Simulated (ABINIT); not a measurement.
# BaSnF6 (R-3): one start, several treatments of the self-energy, part 2 of 2

Aim: compare treatments of exchange, screening and correlation for the gap of BaSnF6 (R-3).

ABINIT 10.8.3; PBEsol and many-body steps on it, plane waves. Known limits of the many-body steps: not at the basis limit; exchange with frozen shells missing; no spin-orbit coupling; coarse k mesh.

So far. Step 5 (G0W0, Hybertsen-Louie plasmon pole): Against G0W0 in ABINIT (2×2×2 mesh, 121 bands, screening to 122.5 eV, Godby-Needs plasmon pole), the gap moves by +0.687 eV. Step 6 (G0W0, von der Linden-Horsch plasmon pole): Against G0W0 in ABINIT (2×2×2 mesh, 121 bands, screening to 122.5 eV, Godby-Needs plasmon pole), the gap moves by +0.260 eV.

### Step 7. G0W0, Engel-Farid plasmon pole

Level of this step: G0W0 on PBEsol, plane waves, norm-conserving pseudopotentials (ABINIT).

File run.abi:

```
acell 3*1.0 Angstrom
rprim 
  3.701286472037 2.136938740979 2.468737320700
  -3.701286472037 2.136938740979 2.468737320700
  0.000000000000 -4.273877481957 2.468737320700
ntypat 3
znucl 56 50 9
natom 8
typat 1 2 3 3 3 3 3 3
xred 
  0.000000000000 0.000000000000 0.000000000000
  0.500000000000 0.500000000000 0.500000000000
  0.270237980000 0.163880790000 0.569378450000
  0.569378450000 0.270237980000 0.163880790000
  0.836119210000 0.430621550000 0.729762020000
  0.430621550000 0.729762020000 0.836119210000
  0.729762020000 0.836119210000 0.430621550000
  0.163880790000 0.569378450000 0.270237980000
pp_dirpath "pseudos"
pseudos "Ba.upf, Sn.upf, F.upf"
ecut 36
ngkpt 2 2 2
nshiftk 1
shiftk 0 0 0
kptopt 1
chksymbreak 0
istwfk *1
occopt 1
irdwfk 1
optdriver 4
nband 121
gwcalctyp 0
ecutsigx 36
symsigma 1
nkptgw 2
kptgw 
  0.5000000000 0.0000000000 0.0000000000
  0.0000000000 0.0000000000 0.0000000000
bdgw 
  32 35
  31 36
ecuteps 4.5
irdscr 1
ppmodel 4
indata_prefix "in"
outdata_prefix "out"
tmpdata_prefix "tmp"
```

On the command line:

```bash
$ OMP_NUM_THREADS=1 mpirun -n 4 abinit run.abi > log
```

Numbers of over 12 decimals in the logs are rounded to 6 here.

Log:

```text
.Version 10.8.3 of ABINIT. v10.8.2 released Aug 2026.

 Symmetries : space group R-3 (#148); Bravais hR (rhombohedral)
[... echo of the input left out ...]
== DATASET  1 ==================================================================
-   mpi_nproc: 4, omp_nthreads: 1 (-1 if OMP is not activated)

--- !DatasetInfo
iteration_state: {dtset: 1, }
dimensions: {natom: 8, nkpt: 4, mband: 121, nsppol: 1, nspinor: 1, nspden: 1, mpw: 8173, }
cutoff_energies: {ecut:  36.0, pawecutdg:  -1.0, }
[...]
Band     E0 <VxcDFT>   SigX SigC(E0)      Z dSigC/dE  Sig(E)    E-E0       E
[...]
35  10.112 -12.037  -6.792  -2.890   0.883  -0.133  -9.958   2.079  12.191
       36  10.112 -12.037  -6.792  -2.890   0.883  -0.133  -9.958   2.079  12.191

== END DATASET(S) ==============================================================
================================================================================

 -outvars: echo values of variables after computation  --------
           etotal      0.0000000000E+00
            nband         121
             nkpt           4
          spgroup         148
 [... the other variables as echoed above ...]

 Calculation completed.
```

Elapsed: 9.2 s, on 4 MPI ranks of Arm Neoverse V1, shared host; peak memory 0.86 GiB.

Numbers from this step:

```
G0W0 gap on the points computed              : 8.888 eV
starting gap on the mesh                     : 5.296 eV
k of the valence top                         : 0.5, 0, 0
k of the conduction bottom                   : 0, 0, 0
least direct G0W0 gap on the computed points : 8.931 eV
```

Against G0W0 in ABINIT (2×2×2 mesh, 121 bands, screening to 122.5 eV, Godby-Needs plasmon pole), the gap moves by +0.026 eV.

### Step 8. One-shot Hartree-Fock

This step: one-shot Hartree-Fock on PBEsol, plane waves, norm-conserving pseudopotentials.

Changes to run.abi since step 7:

```diff
@@ -30,4 +30,4 @@
 optdriver 4
-nband 121
-gwcalctyp 0
+nband 37
+gwcalctyp 5
 ecutsigx 36
@@ -41,5 +41,4 @@
   31 36
-ecuteps 4.5
-irdscr 1
-ppmodel 4
+ixc_sigma 40
+fftgw 31
 indata_prefix "in"
```

Log:

```text
.Version 10.8.3 of ABINIT. v10.8.2 released Aug 2026.

 Symmetries : space group R-3 (#148); Bravais hR (rhombohedral)
[... echo of the input left out ...]
== DATASET  1 ==================================================================
-   mpi_nproc: 4, omp_nthreads: 1 (-1 if OMP is not activated)

--- !DatasetInfo
iteration_state: {dtset: 1, }
dimensions: {natom: 8, nkpt: 4, mband: 37, nsppol: 1, nspinor: 1, nspden: 1, mpw: 8173, }
cutoff_energies: {ecut:  36.0, pawecutdg:  -1.0, }
[...]
Band     E0 <VxcDFT>   SigX SigC(E0)      Z dSigC/dE  Sig(E)    E-E0       E
[...]
35  10.112 -12.037  -6.792   0.000   1.000   0.000  -6.792   5.245  15.357
       36  10.112 -12.037  -6.792   0.000   1.000   0.000  -6.792   5.245  15.357

== END DATASET(S) ==============================================================
================================================================================

 -outvars: echo values of variables after computation  --------
           etotal      0.0000000000E+00
            nband          37
             nkpt           4
          spgroup         148
 [... the other variables as echoed above ...]

 Calculation completed.
```

Wall time 4.7 s (4 MPI ranks); peak memory 0.21 GiB; 18 s of CPU time.

This step gave:

| Item | Value |
| --- | --- |
| quasiparticle gap on the points computed | 17.46 eV |
| starting gap on the mesh | 5.296 eV |
| k of the valence top | 0, 0, 0 |
| k of the conduction bottom | 0, 0, 0 |
| least direct quasiparticle gap on the computed points | 17.46 eV |

Against G0W0 in ABINIT (2×2×2 mesh, 121 bands, screening to 122.5 eV, Godby-Needs plasmon pole), the gap moves by +8.598 eV.

### Step 9. Screening, 2×2×2 mesh, 121 bands, screening to 122.5 eV

This step: RPA screening on PBEsol, plane waves, norm-conserving pseudopotentials.

Changes to run.abi since step 8:

```diff
@@ -29,16 +29,14 @@
 irdwfk 1
-optdriver 4
-nband 37
-gwcalctyp 5
-ecutsigx 36
-symsigma 1
-nkptgw 2
-kptgw 
-  0.5000000000 0.0000000000 0.0000000000
-  0.0000000000 0.0000000000 0.0000000000
-bdgw 
-  32 35
-  31 36
-ixc_sigma 40
-fftgw 31
+optdriver 3
+nband 121
+ecuteps 4.5
+inclvkb 2
+awtr 1
+symchi 1
+gwcalctyp 2
+nfreqre 16
+freqremax 40 eV
+nfreqim 8
+spmeth 1
+nomegasf 120
 indata_prefix "in"
```

Log:

```text
.Version 10.8.3 of ABINIT. v10.8.2 released Aug 2026.

 Symmetries : space group R-3 (#148); Bravais hR (rhombohedral)
[... echo of the input left out ...]
== DATASET  1 ==================================================================
-   mpi_nproc: 4, omp_nthreads: 1 (-1 if OMP is not activated)

--- !DatasetInfo
iteration_state: {dtset: 1, }
dimensions: {natom: 8, nkpt: 4, mband: 121, nsppol: 1, nspinor: 1, nspden: 1, mpw: 8173, }
cutoff_energies: {ecut:  36.0, pawecutdg:  -1.0, }
electrons: {nelect:   6.60000000E+01, charge:   0.00000000E+00, occopt:   1.00000000E+00, tsmear:   1.00000000E-02, }

 SCREENING: Calculation of the susceptibility and dielectric matrices

 Based on a program developped by R.W. Godby, V. Olevano, G. Onida, and L. Reining.
 Incorporated in ABINIT by V. Olevano, G.-M. Rignanese, and M. Torrent.
.Using double precision arithmetic ; gwpc =  8

[... cell and pseudopotentials left out ...]
--------------------------------------------------------------------------------

 ==== K-mesh for the wavefunctions ====
 Number of points in the irreducible wedge :     4
[... list of points left out ...]
 Together with  6 symmetry operations and time-reversal symmetry
 yields     8 points in the full Brillouin Zone.

 ==== Q-mesh for the screening function ====
 Number of points in the irreducible wedge :     4
[... list of points left out ...]
 Together with  6 symmetry operations and time-reversal symmetry
 yields     8 points in the full Brillouin Zone.

 setmesh: FFT mesh size selected  =    36x   36x   36
          total number of points  =        46656

 vcoul_init : cutoff-mode = AUXILIARY_FUNCTION
 q-points for optical limit:   1
     1)      0.000010    0.000020    0.000030

- screening: taking advantage of time-reversal symmetry
- Maximum band index for partially occupied states nbvw = 33
- Remaining bands to be divided among processors   nbcw = 88
- Number of bands treated by each node ~22

 Number of electrons calculated from density =   66.0000; Expected =   66.0000
 average of density, n =  0.083479
 r_s =    1.4194
 omega_plasma =   27.8704 [eV]

 calculating chi0 at frequencies [eV] :
  1    0.000000E+00    0.000000E+00
  2    2.666667E+00    0.000000E+00
  3    5.333333E+00    0.000000E+00
[...]
23    0.000000E+00    7.098116E+01
 24    0.000000E+00    9.994224E+01

--------------------------------------------------------------------------------
  q-point number  1        q = ( 0.000000, 0.000000, 0.000000) [r.l.u.]
--------------------------------------------------------------------------------
[... chi0 elements left out ...]
  [... further frequencies ...]

 No. of calculated frequencies >  15, stop printing
 For q-point:  0.000010 0.000020 0.000030
  dielectric constant =   2.4298
  dielectric constant without local fields =   2.6524

  Average fulfillment of the sum rule on Im[epsilon] for q-point    1 :     43.85  [%]
[... wings left out ...]
  q-point number  2        q = ( 0.500000, 0.000000, 0.000000) [r.l.u.]
--------------------------------------------------------------------------------
[... chi0 elements left out ...]
  [... further frequencies ...]

 No. of calculated frequencies >  15, stop printing
  Average fulfillment of the sum rule on Im[epsilon] for q-point    2 :     51.05  [%]

 [... 2 further q-points ...]
```

It took 50 s on 4 MPI ranks; peak memory 2 GiB; 3.3 min of CPU time.

This step gave:

- ε∞ with local fields, on this mesh, along the program's q direction: 2.430
- the same without local fields: 2.652
- plasma frequency: 27.87 eV
- plane waves in the screening matrix: 359

### Step 10. G0W0, contour deformation

This step: G0W0 on PBEsol, plane waves, norm-conserving pseudopotentials.

Changes to run.abi since step 9:

```diff
@@ -29,14 +29,16 @@
 irdwfk 1
-optdriver 3
+optdriver 4
 nband 121
+gwcalctyp 2
+ecutsigx 36
+symsigma 1
+nkptgw 2
+kptgw 
+  0.5000000000 0.0000000000 0.0000000000
+  0.0000000000 0.0000000000 0.0000000000
+bdgw 
+  32 35
+  31 36
 ecuteps 4.5
-inclvkb 2
-awtr 1
-symchi 1
-gwcalctyp 2
-nfreqre 16
-freqremax 40 eV
-nfreqim 8
-spmeth 1
-nomegasf 120
+irdscr 1
 indata_prefix "in"
```

Log:

```text
.Version 10.8.3 of ABINIT. v10.8.2 released Aug 2026.

 Symmetries : space group R-3 (#148); Bravais hR (rhombohedral)
[... echo of the input left out ...]
== DATASET  1 ==================================================================
-   mpi_nproc: 4, omp_nthreads: 1 (-1 if OMP is not activated)

--- !DatasetInfo
iteration_state: {dtset: 1, }
dimensions: {natom: 8, nkpt: 4, mband: 121, nsppol: 1, nspinor: 1, nspden: 1, mpw: 8173, }
cutoff_energies: {ecut:  36.0, pawecutdg:  -1.0, }
[...]
Band     E0 <VxcDFT>   SigX SigC(E0)      Z dSigC/dE  Sig(E)    E-E0       E
[...]
36  10.112 -12.037  -6.792  -2.865   0.865  -0.157  -9.980   2.058  12.170
       36   0.000   0.000   0.000  -0.001   0.000   0.000  -0.001  -0.001  -0.001

== END DATASET(S) ==============================================================
================================================================================

 -outvars: echo values of variables after computation  --------
           etotal      0.0000000000E+00
            nband         121
             nkpt           4
          spgroup         148
 [... the other variables as echoed above ...]

 Calculation completed.
```

Wall time 11 s (4 MPI ranks); peak memory 1.3 GiB; 42 s of CPU time.

This step gave:

```
G0W0 gap on the points computed              : 8.817 eV
starting gap on the mesh                     : 5.296 eV
k of the valence top                         : 0.5, 0, 0
k of the conduction bottom                   : 0, 0, 0
least direct G0W0 gap on the computed points : 8.86 eV
```

Against G0W0 in ABINIT (2×2×2 mesh, 121 bands, screening to 122.5 eV, Godby-Needs plasmon pole), the gap moves by −0.045 eV.

### Step 11. Screening, 2×2×2 mesh, 121 bands, screening to 122.5 eV

This step: RPA screening on PBEsol, plane waves, norm-conserving pseudopotentials.

Changes to run.abi since step 10:

```diff
@@ -29,16 +29,11 @@
 irdwfk 1
-optdriver 4
+optdriver 3
 nband 121
-gwcalctyp 2
-ecutsigx 36
-symsigma 1
-nkptgw 2
-kptgw 
-  0.5000000000 0.0000000000 0.0000000000
-  0.0000000000 0.0000000000 0.0000000000
-bdgw 
-  32 35
-  31 36
 ecuteps 4.5
-irdscr 1
+inclvkb 2
+awtr 1
+symchi 1
+gwcalctyp 1
+nfreqre 0
+nfreqim 16
 indata_prefix "in"
```

Log:

```text
.Version 10.8.3 of ABINIT. v10.8.2 released Aug 2026.

 Symmetries : space group R-3 (#148); Bravais hR (rhombohedral)
[... echo of the input left out ...]
== DATASET  1 ==================================================================
-   mpi_nproc: 4, omp_nthreads: 1 (-1 if OMP is not activated)

--- !DatasetInfo
iteration_state: {dtset: 1, }
dimensions: {natom: 8, nkpt: 4, mband: 121, nsppol: 1, nspinor: 1, nspden: 1, mpw: 8173, }
cutoff_energies: {ecut:  36.0, pawecutdg:  -1.0, }
[...]
No. of calculated frequencies >  15, stop printing
 For q-point:  0.000010 0.000020 0.000030
  dielectric constant =   2.4288
  dielectric constant without local fields =   2.6511

  Average fulfillment of the sum rule on Im[epsilon] for q-point    1 :     43.85  [%]
[... wings left out ...]
  q-point number  2        q = ( 0.500000, 0.000000, 0.000000) [r.l.u.]
--------------------------------------------------------------------------------
[... chi0 elements left out ...]
  [... further frequencies ...]

 No. of calculated frequencies >  15, stop printing
  Average fulfillment of the sum rule on Im[epsilon] for q-point    2 :     51.05  [%]

 [... 2 further q-points ...]
```

Wall time 80 s (4 MPI ranks); peak memory 1.4 GiB.

This step gave:

| Item | Value |
| --- | --- |
| ε∞ with local fields, on this mesh, along the program's q direction | 2.429 |
| the same without local fields | 2.651 |
| plasma frequency | 27.87 eV |
| plane waves in the screening matrix | 359 |

### Step 12. G0W0, analytic continuation

This step: G0W0 on PBEsol, plane waves, norm-conserving pseudopotentials.

Changes to run.abi since step 11:

```diff
@@ -29,11 +29,18 @@
 irdwfk 1
-optdriver 3
+optdriver 4
 nband 121
+gwcalctyp 1
+ecutsigx 36
+symsigma 1
+nkptgw 2
+kptgw 
+  0.5000000000 0.0000000000 0.0000000000
+  0.0000000000 0.0000000000 0.0000000000
+bdgw 
+  32 35
+  31 36
 ecuteps 4.5
-inclvkb 2
-awtr 1
-symchi 1
-gwcalctyp 1
-nfreqre 0
-nfreqim 16
+irdscr 1
+nomegasi 12
+omegasimax 25 eV
 indata_prefix "in"
```

Log:

```text
.Version 10.8.3 of ABINIT. v10.8.2 released Aug 2026.

 Symmetries : space group R-3 (#148); Bravais hR (rhombohedral)
[... echo of the input left out ...]
== DATASET  1 ==================================================================
-   mpi_nproc: 4, omp_nthreads: 1 (-1 if OMP is not activated)

--- !DatasetInfo
iteration_state: {dtset: 1, }
dimensions: {natom: 8, nkpt: 4, mband: 121, nsppol: 1, nspinor: 1, nspden: 1, mpw: 8173, }
cutoff_energies: {ecut:  36.0, pawecutdg:  -1.0, }
[...]
Band     E0 <VxcDFT>   SigX SigC(E0)      Z dSigC/dE  Sig(E)    E-E0       E
[...]
36   7.141 -12.037  -6.792  -2.830   0.874  -0.144  -9.939   2.099   9.239
       36   0.000   0.000   0.000  -0.027  -0.007  -0.009  -0.043  -0.043  -0.043

== END DATASET(S) ==============================================================
================================================================================

 -outvars: echo values of variables after computation  --------
           etotal      0.0000000000E+00
            nband         121
             nkpt           4
          spgroup         148
 [... the other variables as echoed above ...]

 Calculation completed.
```

It took 16 s on 4 MPI ranks; peak memory 1.2 GiB; 65 s of CPU time.

This step gave:

```yaml
g0w0_gap_on_the_points_computed: 8.734 eV
starting_gap_on_the_mesh: 5.296 eV
k_of_the_valence_top: 0.5, 0, 0
k_of_the_conduction_bottom: 0, 0, 0
least_direct_g0w0_gap_on_the_computed_points: 8.775 eV
```

Against G0W0 in ABINIT (2×2×2 mesh, 121 bands, screening to 122.5 eV, Godby-Needs plasmon pole), the gap moves by −0.128 eV.

### Step 13. The runs together

Times are wall times on 4 MPI ranks of Arm Neoverse V1, shared host, good to a factor of about two. A run's time includes the screening step that it read.

```tsv
run	mesh	bands	screening cutoff (eV)	DFT gap (eV)	gap on the mesh (eV)	direct (eV)	ε∞ used	time
G0W0, Godby-Needs plasmon pole	2×2×2	121	122.5	5.296	8.862	8.903	2.43	58 s
G0W0, Hybertsen-Louie plasmon pole	2×2×2	121	122.5	5.296	9.549	9.570	2.43	58 s
G0W0, von der Linden-Horsch plasmon pole	2×2×2	121	122.5	5.296	9.122	9.162	2.43	52 s
G0W0, Engel-Farid plasmon pole	2×2×2	121	122.5	5.296	8.888	8.931	2.43	52 s
one-shot Hartree-Fock	2×2×2	-	-	5.296	17.460	17.460	-	4.7 s
G0W0, contour deformation	2×2×2	121	122.5	5.296	8.817	8.860	2.43	60 s
G0W0, analytic continuation	2×2×2	121	122.5	5.296	8.734	8.775	2.43	96 s
```

### Step 14. Summary of results

```json
{
  "G0W0, Godby-Needs plasmon pole": "8.862 eV",
  "G0W0, Hybertsen-Louie plasmon pole": "9.549 eV",
  "G0W0, von der Linden-Horsch plasmon pole": "9.122 eV",
  "G0W0, Engel-Farid plasmon pole": "8.888 eV",
  "one-shot Hartree-Fock": "17.460 eV",
  "G0W0, contour deformation": "8.817 eV",
  "G0W0, analytic continuation": "8.734 eV",
  "known limits": "not at the basis limit; exchange with frozen shells missing; no spin-orbit coupling; coarse k mesh"
}
```

**Reading.** G0W0, Hybertsen-Louie plasmon pole: +0.687 eV against G0W0, Godby-Needs plasmon pole. G0W0, von der Linden-Horsch plasmon pole: +0.260 eV against G0W0, Godby-Needs plasmon pole. G0W0, Engel-Farid plasmon pole: +0.026 eV against G0W0, Godby-Needs plasmon pole. One-shot Hartree-Fock: +8.598 eV against G0W0, Godby-Needs plasmon pole. G0W0, contour deformation: −0.045 eV against G0W0, Godby-Needs plasmon pole. G0W0, analytic continuation: −0.128 eV against G0W0, Godby-Needs plasmon pole. Bare exchange alone opens the gap to 17.46 eV; against G0W0, correlation takes back 8.60 eV. Bands and cutoff are finite, so the gap is not at the basis limit. The miss can reach some tenths of an eV and take either sign; the mesh is an error of its own. In the G0W0 runs levels were corrected at 2 k points alone, so a gap called «on the mesh» is the least over those, and an edge elsewhere would be missed. The 2×2×2 mesh is coarse for this cell, which bears on the long-range parts of exchange and screening. The norm-conserving file of at least one element keeps a d shell over frozen s and p shells of the same row. Exchange with those shells is missing from the self-energy, an error of 0.3 to 0.9 eV in cases checked, whose sign depends on which edge lies on those atoms. The many-body steps are scalar-relativistic: spin-orbit coupling is not in them.

[Paths, hosts, dates, memory and timing lines, banners, echoed tables and standing remarks are left out of the program output.]

[Logs are printed without paths, hosts, clocks, repeated set-up lines and the standing remarks that a program may print on its own settings, such as how far it seeks lower states.]

[Runs of the session that timed out or met a known fault of the program may be left out.]

[Hosts, paths, dates, database ids (printed as entryN), source tags and the programs' standing remarks are cut or masked in the printed files.]

[G0W0 gaps are taken among the corrected bands and points alone; a level outside them can change the order at an edge.]

[Where the unnamed code stands beside ABINIT at settings called matched, ABINIT's density can come from a denser mesh and the files from another edition; pairs whose starting gaps differed by over 0.03 eV were left out, so agreement reads better than it is.]
